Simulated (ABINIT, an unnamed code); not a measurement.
# InP (F-43m): elastic constants by linear response

Aim: elastic and dielectric response of InP (F-43m).

Method: DFT LDA, scalar-relativistic, plane waves, HGH norm-conserving pseudopotentials, in ABINIT 10.8.3.

The experiments to compare with:

“Effect of the Indentation Load on the Raman Spectra of the InP Crystal” (2022, pmc:9331096) reports for InP, zinc blende (B3), by confocal micro-Raman, 532 nm (undoped (001) wafer, vertical gradient freeze, not indented): Raman mode (TO) 306.9 ± 0.3 cm⁻¹ [TO mode is forbidden in backscattering from a (001) surface, so the line is weak].

The database entry behind the starting cell differs from later determinations by our own check (0.1 to 0.3 % short, probably kX units), so it need not match the best structure at ambient conditions.

## 1. Set-up

Symmetry: F-43m, No. 216, cubic system. Conventional cell: a = 5.823 Å, b = 5.823 Å, c = 5.823 Å, α = 90.00°, β = 90.00°, γ = 90.00°. In has 4 P at 2.52 Å nearest. Nearest to P lie 4 In at 2.52 Å. Farther neighbours are not listed.

## 2. Relaxing the cell and atoms

The harmonic expansion needs vanishing forces, and a free crystal bears no stress, so cell and atoms are brought to rest. Stress is more sensitive to the basis than forces are: the last 3 Ha under the cutoff are smoothed with ecutsm.

The starting cell comes from a relaxation made beforehand in the unnamed code (LDA, PseudoDojo NC).

relax.abi

```
# relaxation
ionmov 2
optcell 2
dilatmx 1.08
ntime 40
tolmxf 1.0d-05
tolvrs 1.0d-14
prtwf 0
prtden 0
chksymtnons 0

# basis, mesh and filling
ecut 31.0
ecutsm 3.0
ixc 7
ngkpt 10 10 10
nshiftk 1
shiftk 0.0 0.0 0.0
istwfk *1
occopt 1
nband 4
nstep 100
diemac 9.0
prtebands 0
prtgsr 0
useylm 1

# cell and atoms
acell 7.781227124 7.781227124 7.781227124
rprim 
    -0.7071067812 0.0 0.7071067812
    0.0 0.7071067812 0.7071067812
    -0.7071067812 0.7071067812 0.0
ntypat 2
znucl 49 15
natom 2
typat 1 2
xred 
    0.0 0.0 0.0
    0.25 0.25 0.25
pp_dirpath "./pseudo"
pseudos "In.hgh, P.hgh"
```

On the command line:

```console
> OMP_NUM_THREADS=1 mpirun -n 4 abinit relax.abi > relax.log
```

Numbers of over 12 decimals in the logs are rounded to 6 here.

relax.abo, the main output file:

```text
[banners, grids, parts of the stress and lines that vanish by symmetry left out]
- input  file    -> relax.abi
- output file    -> relax.abo
- root for input  files -> relaxi
[...]
Symmetries : space group F-4 3 m (#216); Bravais cF (face-center cubic)
[...]
mpw =        3495          nfft =       91125          nkpt =          47
[...]
== DATASET  1 ==================================================================
[...]
cutoff_energies: {ecut:  31.0, pawecutdg:  -1.0, }
[...]
Exchange-correlation functional for the present dataset will be:
  LDA: Perdew-Wang 92 LSD fit to Ceperley-Alder data - ixc=7
[...]
ETOT  1  -8.671097    -8.671E+00 7.184E-02 2.776E+02
 ETOT  2  -8.704465    -3.337E-02 4.176E-05 2.261E+01
 ETOT  3  -8.706538    -2.073E-03 4.039E-05 1.956E+00
 ETOT  4  -8.706666    -1.273E-04 1.057E-06 1.693E-02
 ETOT  5  -8.706666    -7.902E-07 8.603E-08 1.618E-04
[...]
At SCF step   11       vres2   =  8.57E-15 < tolvrs=  1.00E-14 =>converged.
[...]
sigma(1 1)=  1.11837717E-04  sigma(3 2)=  0.00000000E+00
  sigma(2 2)=  1.11837717E-04  sigma(3 1)=  0.00000000E+00
  sigma(3 3)=  1.11837717E-04  sigma(2 1)=  0.00000000E+00
[...]
convergence: {deltae:  1.812E-13, res2:  8.568E-15, residm:  9.268E-14, diffor: null, }
etotal    :  -8.70666636E+00
[...]
ETOT  1  -8.706936    -8.707E+00 2.530E-04 7.011E-01
[...]
At SCF step    9       vres2   =  1.61E-15 < tolvrs=  1.00E-14 =>converged.
[...]
sigma(1 1)=  9.12303388E-05  sigma(3 2)=  0.00000000E+00
  sigma(2 2)=  9.12303388E-05  sigma(3 1)=  0.00000000E+00
  sigma(3 3)=  9.12303388E-05  sigma(2 1)=  0.00000000E+00
[...]
convergence: {deltae: -2.895E-13, res2:  1.611E-15, residm:  8.767E-19, diffor: null, }
etotal    :  -8.70700602E+00
[...]
ETOT  1  -8.706466    -8.706E+00 2.316E+01 1.172E+01
[...]
At SCF step   10       vres2   =  2.26E-16 < tolvrs=  1.00E-14 =>converged.
[...]
sigma(1 1)= -7.64213388E-06  sigma(3 2)=  0.00000000E+00
  sigma(2 2)= -7.64213388E-06  sigma(3 1)=  0.00000000E+00
  sigma(3 3)= -7.64213388E-06  sigma(2 1)=  0.00000000E+00
[...]
convergence: {deltae: -1.883E-13, res2:  2.260E-16, residm:  1.247E-19, diffor: null, }
etotal    :  -8.70760911E+00
[...]
ETOT  1  -8.707606    -8.708E+00 2.429E-10 6.675E-02
[...]
At SCF step    9       vres2   =  1.81E-16 < tolvrs=  1.00E-14 =>converged.
[...]
sigma(1 1)=  4.37761588E-07  sigma(3 2)=  0.00000000E+00
  sigma(2 2)=  4.37761588E-07  sigma(3 1)=  0.00000000E+00
  sigma(3 3)=  4.37761588E-07  sigma(2 1)=  0.00000000E+00
[...]
convergence: {deltae: -2.487E-13, res2:  1.811E-16, residm:  4.233E-20, diffor: null, }
etotal    :  -8.70761273E+00
[...]
ETOT  1  -8.707613    -8.708E+00 4.804E-10 1.967E-04
[...]
ETOT  6  -8.707613     7.461E-14 9.760E-18 7.452E-13
 ETOT  7  -8.707613    -2.522E-13 4.354E-19 6.430E-15
 At SCF step    7       vres2   =  6.43E-15 < tolvrs=  1.00E-14 =>converged.
[...]
sigma(1 1)=  1.86115878E-09  sigma(3 2)=  0.00000000E+00
  sigma(2 2)=  1.86115878E-09  sigma(3 1)=  0.00000000E+00
  sigma(3 3)=  1.86115878E-09  sigma(2 1)=  0.00000000E+00
[...]
convergence: {deltae: -2.522E-13, res2:  6.430E-15, residm:  4.354E-19, diffor: null, }
etotal    :  -8.70761275E+00
[...]
At Broyd/MD step   5, gradients are converged :
[...]
sigma(1 1)=  1.86115878E-09  sigma(3 2)=  0.00000000E+00
  sigma(2 2)=  1.86115878E-09  sigma(3 1)=  0.00000000E+00
  sigma(3 3)=  1.86115878E-09  sigma(2 1)=  0.00000000E+00
[...]
- sigma(1 1)=  5.47571818E-05  sigma(3 2)=  0.00000000E+00
- sigma(2 2)=  5.47571818E-05  sigma(3 1)=  0.00000000E+00
- sigma(3 3)=  5.47571818E-05  sigma(2 1)=  0.00000000E+00
[...]
fcart     -0.0000000000E+00 -0.0000000000E+00 -0.0000000000E+00
           strten      1.8611587813E-09  1.8611587811E-09  1.8611587813E-09
================================================================================

[key lines of the parts left out:]
pressure_GPa:  -5.4757E-05
Total energy (etotal) [Ha]= -8.70761274692386E+00
```

Wall time 42 s (4 MPI ranks of Intel Xeon at 2.70GHz, shared host).

Relaxation path:

| step | energy less that of the first step (eV) | largest force (eV/Å) | volume (Å³) |
| --- | --- | --- | --- |
| 1 | 0.0000 | 0.0000 | 49.37 |
| 2 | -0.0092 | 0.0000 | 48.87 |
| 3 | -0.0257 | 0.0000 | 46.83 |
| 4 | -0.0258 | 0.0000 | 46.98 |
| 5 | -0.0258 | 0.0000 | 46.97 |

| conventional cell, symmetrised | before | after | change |
| --- | --- | --- | --- |
| a (Å) | 5.823 | 5.727 | -1.6 % |
| b (Å) | 5.823 | 5.727 | -1.6 % |
| c (Å) | 5.823 | 5.727 | -1.6 % |
| volume (Å³/atom) | 24.68 | 23.49 | -4.9 % |

The relaxed structure:

```cif
data_structure
_symmetry_space_group_name_H-M 'P 1'
_symmetry_Int_Tables_number 1
_cell_length_a 4.0499
_cell_length_b 4.0499
_cell_length_c 4.0499
_cell_angle_alpha 60.000
_cell_angle_beta 60.000
_cell_angle_gamma 60.000
_cell_volume 46.97
loop_
_atom_site_label
_atom_site_type_symbol
_atom_site_fract_x
_atom_site_fract_y
_atom_site_fract_z
_atom_site_occupancy
In1 In 0.00000 0.00000 0.00000 1
P2 P 0.25000 0.25000 0.25000 1
```

This step gave:

* volume per atom: 23.49 Å³
* pressure: -5.48e-5 GPa

The volume changes by -4.9 % from the cell with which this run began.

## 3. Self-consistent run for the response

First-order wavefunctions inherit every error of the ground state, hence the very tight tolvrs. The mesh is shifted off Γ, since shifted meshes converge sums over the zone faster. ecutsm smooths the kinetic energy at the cutoff, which the strain response needs since the basis changes with the cell.

gs.abi

```
# ground state
tolvrs 1.0d-16
prtden 1
prtwf 1

# basis, mesh and filling
ecut 31.0
ecutsm 3.0
ixc 7
ngkpt 8 8 8
nshiftk 4
shiftk 
    0.5 0.5 0.5
    0.5 0.0 0.0
    0.0 0.5 0.0
    0.0 0.0 0.5
istwfk *1
occopt 1
nband 4
nstep 100
diemac 9.0
prtebands 0
prtgsr 0
useylm 1

# cell and atoms
acell 7.653264908 7.653264908 7.653264908
rprim 
    -0.7071067812 0.0 0.7071067812
    0.0 0.7071067812 0.7071067812
    -0.7071067812 0.7071067812 0.0
ntypat 2
znucl 49 15
natom 2
typat 1 2
xred 
    0.0 0.0 0.0
    0.25 0.25 0.25
pp_dirpath "./pseudo"
pseudos "In.hgh, P.hgh"
```

On the command line:

```console
> OMP_NUM_THREADS=1 mpirun -n 4 abinit gs.abi > gs.log
```

gs.abo, the main output file:

```text
[banners, grids, parts of the stress and lines that vanish by symmetry left out]
- input  file    -> gs.abi
- output file    -> gs.abo
- root for input  files -> gsi
[...]
Symmetries : space group F-4 3 m (#216); Bravais cF (face-center cubic)
[...]
mpw =        2661          nfft =       64000          nkpt =          60
[...]
== DATASET  1 ==================================================================
[...]
cutoff_energies: {ecut:  31.0, pawecutdg:  -1.0, }
[...]
Exchange-correlation functional for the present dataset will be:
  LDA: Perdew-Wang 92 LSD fit to Ceperley-Alder data - ixc=7
[...]
ETOT  1  -8.674391    -8.674E+00 2.278E-02 2.139E+02
 ETOT  2  -8.705267    -3.088E-02 1.162E-05 1.720E+01
 ETOT  3  -8.707517    -2.250E-03 3.758E-05 1.266E+00
 ETOT  4  -8.707626    -1.094E-04 7.715E-07 9.335E-03
 ETOT  5  -8.707627    -5.451E-07 1.245E-08 6.144E-05
[...]
ETOT 11  -8.707627    -2.913E-13 7.418E-17 3.391E-15
 ETOT 12  -8.707627     4.796E-14 1.030E-18 3.386E-18
 At SCF step   12       vres2   =  3.39E-18 < tolvrs=  1.00E-16 =>converged.
[...]
sigma(1 1)= -1.33969071E-07  sigma(3 2)=  0.00000000E+00
  sigma(2 2)= -1.33969071E-07  sigma(3 1)=  0.00000000E+00
  sigma(3 3)= -1.33969071E-07  sigma(2 1)=  0.00000000E+00
[...]
convergence: {deltae:  4.796E-14, res2:  3.386E-18, residm:  1.030E-18, diffor: null, }
etotal    :  -8.70762681E+00
[...]
sigma(1 1)= -1.33969071E-07  sigma(3 2)=  0.00000000E+00
  sigma(2 2)= -1.33969071E-07  sigma(3 1)=  0.00000000E+00
  sigma(3 3)= -1.33969071E-07  sigma(2 1)=  0.00000000E+00
[...]
- sigma(1 1)= -3.94150616E-03  sigma(3 2)=  0.00000000E+00
- sigma(2 2)= -3.94150616E-03  sigma(3 1)=  0.00000000E+00
- sigma(3 3)= -3.94150616E-03  sigma(2 1)=  0.00000000E+00
[...]
fcart     -0.0000000000E+00 -0.0000000000E+00 -0.0000000000E+00
           strten     -1.3396907129E-07 -1.3396907129E-07 -1.3396907129E-07
================================================================================

[key lines of the parts left out:]
pressure_GPa:   3.9415E-03
```

The job ended after 7.9 s (4 MPI ranks).

This step gave:

```yaml
pressure: 0.003942 GPa
```

The cell stands at 0.0039 GPa, close enough for phonons.

## 4. The gap at rest

Empty bands on the ground state's density check that the gap assumed so far is there in this cell.

gap.abi

```
# empty bands on the ground state's density
iscf -2
getden_filepath "gso_DEN"
tolwfr 1.0d-12
nbdbuf 2
prtwf 0

# basis, mesh and filling
ecut 31.0
ecutsm 3.0
ixc 7
ngkpt 12 12 12
nshiftk 1
shiftk 0.0 0.0 0.0
istwfk *1
occopt 1
nband 8
nstep 100
diemac 9.0
prtebands 0
prtgsr 0
useylm 1

# cell and atoms
acell 7.653264908 7.653264908 7.653264908
rprim 
    -0.7071067812 0.0 0.7071067812
    0.0 0.7071067812 0.7071067812
    -0.7071067812 0.7071067812 0.0
ntypat 2
znucl 49 15
natom 2
typat 1 2
xred 
    0.0 0.0 0.0
    0.25 0.25 0.25
pp_dirpath "./pseudo"
pseudos "In.hgh, P.hgh"
```

On the command line:

```console
> OMP_NUM_THREADS=1 mpirun -n 4 abinit gap.abi > gap.log
```

gap.abo, the main output file:

```text
[banners, grids, parts of the stress and lines that vanish by symmetry left out]
- input  file    -> gap.abi
- output file    -> gap.abo
- root for input  files -> gapi
[...]
Symmetries : space group F-4 3 m (#216); Bravais cF (face-center cubic)
[...]
mpw =        2667          nfft =       64000          nkpt =          72
[...]
== DATASET  1 ==================================================================
[...]
cutoff_energies: {ecut:  31.0, pawecutdg:  -1.0, }
[...]
Exchange-correlation functional for the present dataset will be:
  LDA: Perdew-Wang 92 LSD fit to Ceperley-Alder data - ixc=7
[...]
-outvars: echo values of variables after computation
            acell      7.6532649080E+00  7.6532649080E+00  7.6532649080E+00 Bohr
================================================================================
```

Run time: 6.8 s. Hardware: 4 MPI ranks.

Numbers from this step:

| Property | Result |
| --- | --- |
| gap on the k-mesh | 1.241 eV |

In this cell the gap on the mesh is 1.2 eV, direct, so fixed occupations hold.

## 5. Linear response at Γ

The derivative of the wavefunctions by k comes first, since the response to a field is built on it; then the field and the displacements that symmetry doesn't supply are solved at q = 0. Strain perturbations add the elastic and piezoelectric tensors.

It reads the wavefunctions written in step 3.

dfpt_gamma.abi

```
ndtset 2

# common to the responses
getwfk_filepath "gso_WFK"
kptopt 2
nqpt 1
qpt 0.0 0.0 0.0
asr 0
chneut 0

# d/dk
rfelfd1 2
rfdir1 1 1 1
iscf1 -3
tolwfr1 1.0d-20

# displacements, field, strain
rfphon2 1
rfatpol2 1 2
rfdir2 1 1 1
rfelfd2 3
getddk2 1
rfstrs2 3
tolvrs2 1.0d-10
prtwf2 0

# basis, mesh and filling
ecut 31.0
ecutsm 3.0
ixc 7
ngkpt 8 8 8
nshiftk 4
shiftk 
    0.5 0.5 0.5
    0.5 0.0 0.0
    0.0 0.5 0.0
    0.0 0.0 0.5
istwfk *1
occopt 1
nband 4
nstep 100
diemac 9.0
prtebands 0
prtgsr 0
useylm 1

# cell and atoms
acell 7.653264908 7.653264908 7.653264908
rprim 
    -0.7071067812 0.0 0.7071067812
    0.0 0.7071067812 0.7071067812
    -0.7071067812 0.7071067812 0.0
ntypat 2
znucl 49 15
natom 2
typat 1 2
xred 
    0.0 0.0 0.0
    0.25 0.25 0.25
pp_dirpath "./pseudo"
pseudos "In.hgh, P.hgh"
```

On the command line:

```console
> OMP_NUM_THREADS=1 mpirun -n 4 abinit dfpt_gamma.abi > dfpt_gamma.log
```

dfpt_gamma.abo, the main output file:

```text
[banners, grids, parts of the stress and lines that vanish by symmetry left out]
- input  file    -> dfpt_gamma.abi
- output file    -> dfpt_gamma.abo
- root for input  files -> dfpt_gammai
[...]
DATASET    1 : space group F-4 3 m (#216); Bravais cF (face-center cubic)
[...]
nfft =       64000          nkpt =        1024
[...]
DATASET    2 : space group F-4 3 m (#216); Bravais cF (face-center cubic)
[...]
nfft =       64000          nkpt =        1024
[...]
== DATASET  1 ==================================================================
[...]
cutoff_energies: {ecut:  31.0, pawecutdg:  -1.0, }
[...]
Exchange-correlation functional for the present dataset will be:
  LDA: Perdew-Wang 92 LSD fit to Ceperley-Alder data - ixc=7
[...]
- 15.00000   5.00000     10605                znucl, zion, pspdat
[...]
Perturbation : derivative vs k along direction   1
[...]
-ETOT  1  -8.305682     -8.306E+00 8.001E-01 0.000E+00
 ETOT  2  -8.330608     -2.493E-02 1.903E-02 0.000E+00
 ETOT  3  -8.330848     -2.402E-04 6.241E-04 0.000E+00
 ETOT  4  -8.330855     -6.628E-06 3.160E-05 0.000E+00
 ETOT  5  -8.330855     -2.753E-07 1.107E-06 0.000E+00
[...]
At SCF step   17   max residual=  9.98E-21 < tolwfr=  1.00E-20 =>converged.
[...]
Perturbation : derivative vs k along direction   2
[...]
-ETOT  1  -8.305682     -8.306E+00 8.001E-01 0.000E+00
[...]
At SCF step   17   max residual=  9.98E-21 < tolwfr=  1.00E-20 =>converged.
[...]
Perturbation : derivative vs k along direction   3
[...]
-ETOT  1  -8.305682     -8.306E+00 8.001E-01 0.000E+00
[...]
At SCF step   17   max residual=  9.98E-21 < tolwfr=  1.00E-20 =>converged.
[...]
1        1       3.7027834844    0.0000000000
     1        2      -1.8513917422   -0.0000000000
     1        3      -1.8513917422   -0.0000000000
     2        1      -1.8513917422   -0.0000000000
     2        2       3.7027834844    0.0000000000
     2        3       1.8513917422   -0.0000000000
     3        1      -1.8513917422   -0.0000000000
     3        2       1.8513917422   -0.0000000000
     3        3       3.7027834844    0.0000000000
[...]
== DATASET  2 ==================================================================
[...]
cutoff_energies: {ecut:  31.0, pawecutdg:  -1.0, }
[...]
Exchange-correlation functional for the present dataset will be:
  LDA: Perdew-Wang 92 LSD fit to Ceperley-Alder data - ixc=7
[...]
Perturbation : displacement of atom   1   along direction   1
[...]
-ETOT  1   5.996261     -2.736E+01 7.932E-02 4.645E+03
[...]
At SCF step    9       vres2   =  8.64E-11 < tolvrs=  1.00E-10 =>converged.
[...]
Perturbation : displacement of atom   2   along direction   1
[...]
-ETOT  1   53.263019188770     -1.419E+02 2.362E+00 1.747E+05
[...]
At SCF step   10       vres2   =  8.03E-11 < tolvrs=  1.00E-10 =>converged.
[...]
Perturbation : homogeneous electric field along direction   1
[...]
-ETOT  1  -209.24754456993     -2.092E+02 1.280E+02 3.789E+04
[...]
At SCF step   10       vres2   =  4.53E-11 < tolvrs=  1.00E-10 =>converged.
[...]
-ETOT  1   2.136587     -4.972E+00 6.400E+00 3.208E+03
[...]
At SCF step    9       vres2   =  3.79E-11 < tolvrs=  1.00E-10 =>converged.
[...]
-ETOT  1   2.136600     -4.972E+00 6.400E+00 3.208E+03
[...]
-ETOT  1   2.136723     -4.972E+00 6.400E+00 3.208E+03
[...]
-ETOT  1   1.308559     -3.681E+00 1.351E+00 2.340E+03
[...]
-ETOT  1   1.308654     -3.681E+00 1.351E+00 2.340E+03
[...]
At SCF step    9       vres2   =  1.07E-11 < tolvrs=  1.00E-10 =>converged.
[...]
-ETOT  1   1.308431     -3.681E+00 1.351E+00 2.340E+03
[...]
ETOT  8  0.816230     -3.676E-11 4.722E-11 9.349E-10
 ETOT  9  0.816230     -1.045E-12 2.358E-12 1.322E-11
 At SCF step    9       vres2   =  1.32E-11 < tolvrs=  1.00E-10 =>converged.
[...]
Dielectric tensor, in cartesian coordinates,
[...]
1    4   1    4         9.6468098082        -0.0000000000
   1    4   2    4         0.0000000000        -0.0000000000
   1    4   3    4         0.0000000000        -0.0000000000
   2    4   1    4         0.0000000000        -0.0000000000
   2    4   2    4         9.6468098082        -0.0000000000
   2    4   3    4        -0.0000000000        -0.0000000000
   3    4   1    4         0.0000000000        -0.0000000000
   3    4   2    4        -0.0000000000        -0.0000000000
   3    4   3    4         9.6468098082        -0.0000000000
  Effective charges, in cartesian coordinates,
[...]
1    1   1    4         2.3538929857         0.0000000000
   2    1   1    4         0.0000000000         0.0000000000
   3    1   1    4        -0.0000000000         0.0000000000
   1    2   1    4        -2.3542938713         0.0000000000
   2    2   1    4         0.0000000000         0.0000000000
[...]
Effective charges, in cartesian coordinates,
[...]
Rigid-atom elastic tensor , in cartesian coordinates,
[...]
Rigid-atom proper piezoelectric tensor, in cartesian coordinates,
[...]
2    4   2    6         0.0124116704         0.0000000000
   2    4   3    6        -0.0000000000         0.0000000000
   3    4   1    5         0.0000000000         0.0000000000
   3    4   2    5         0.0000000000         0.0000000000
   3    4   3    5        -0.0000000000         0.0000000000
   3    4   1    6         0.0000000000         0.0000000000
   3    4   2    6         0.0000000000         0.0000000000
   3    4   3    6         0.0124116710         0.0000000000
  Phonon wavevector (reduced coordinates) :  0.00000  0.00000  0.00000
 Phonon energies in Hartree :
[...]
Phonon frequencies in cm-1    :
-  6.454480E-01  6.454481E-01  6.454483E-01  3.114706E+02  3.114706E+02
-  3.114706E+02
  Phonon at Gamma, with non-analyticity in the
[...]
Phonon energies in Hartree :
[...]
Phonon frequencies in cm-1    :
-  6.454480E-01  6.454481E-01  6.455060E-01  3.114706E+02  3.114706E+02
-  3.488370E+02
  Phonon at Gamma, with non-analyticity in the
[...]
Phonon energies in Hartree :
[...]
Phonon frequencies in cm-1    :
-  6.454480E-01  6.454483E-01  6.455058E-01  3.114706E+02  3.114706E+02
-  3.488370E+02
  Phonon at Gamma, with non-analyticity in the
[...]
Phonon energies in Hartree :
[...]
Phonon frequencies in cm-1    :
-  6.454481E-01  6.454483E-01  6.455058E-01  3.114706E+02  3.114706E+02
-  3.488370E+02
[...]
fcart2     0.0000000000E+00  0.0000000000E+00  0.0000000000E+00
           strten2     0.0000000000E+00  0.0000000000E+00  0.0000000000E+00
================================================================================
```

It took 13 min on 4 MPI ranks; 50 min of CPU time.

Read from the output:

| Quantity | Value |
| --- | --- |
| miss of the charge sum rule | 4.01e-4 e |
| largest acoustic frequency at the zone centre before the sum rule | 0.65 cm⁻¹ |
| highest optical zone-centre mode (no LO-TO term) | 311.5 cm⁻¹ |
| lowest optical zone-centre mode | 311.5 cm⁻¹ |
| mean high-frequency dielectric constant | 9.647 |
| largest Born charge in size (third of the trace) | 2.354 e |

Born charge (rows field, columns displacement), before the sum rule (e), principal values of the symmetric part by kind of site:

| atom | atoms with these values | low | middle | high | mean |
| --- | --- | --- | --- | --- | --- |
| In1 | 1 | 2.35 | 2.35 | 2.35 | 2.35 |
| P2 | 1 | -2.35 | -2.35 | -2.35 | -2.35 |

In full for In1:

```
2.35 0.00 0.00
0.00 2.35 0.00
0.00 0.00 2.35
```

High-frequency dielectric tensor:

```
9.65 0.00 0.00
0.00 9.65 0.00
0.00 0.00 9.65
```

The acoustic modes at Γ come out as far as 0.7 cm⁻¹ from zero, where they should vanish, a small numerical error; the Born charges miss their sum rule by 4.0e-4 e, which is good.

(Part 1 of 3 ends here.)

[Host names and launcher messages were left out of these logs when they were recorded.]

[Logs are printed without paths, hosts, clocks, repeated set-up lines and the standing remarks that a program may print on its own settings, such as how far it seeks lower states.]

[Hosts, paths, dates, database ids (printed as entryN), source tags and the programs' standing remarks are cut or masked in the printed files.]
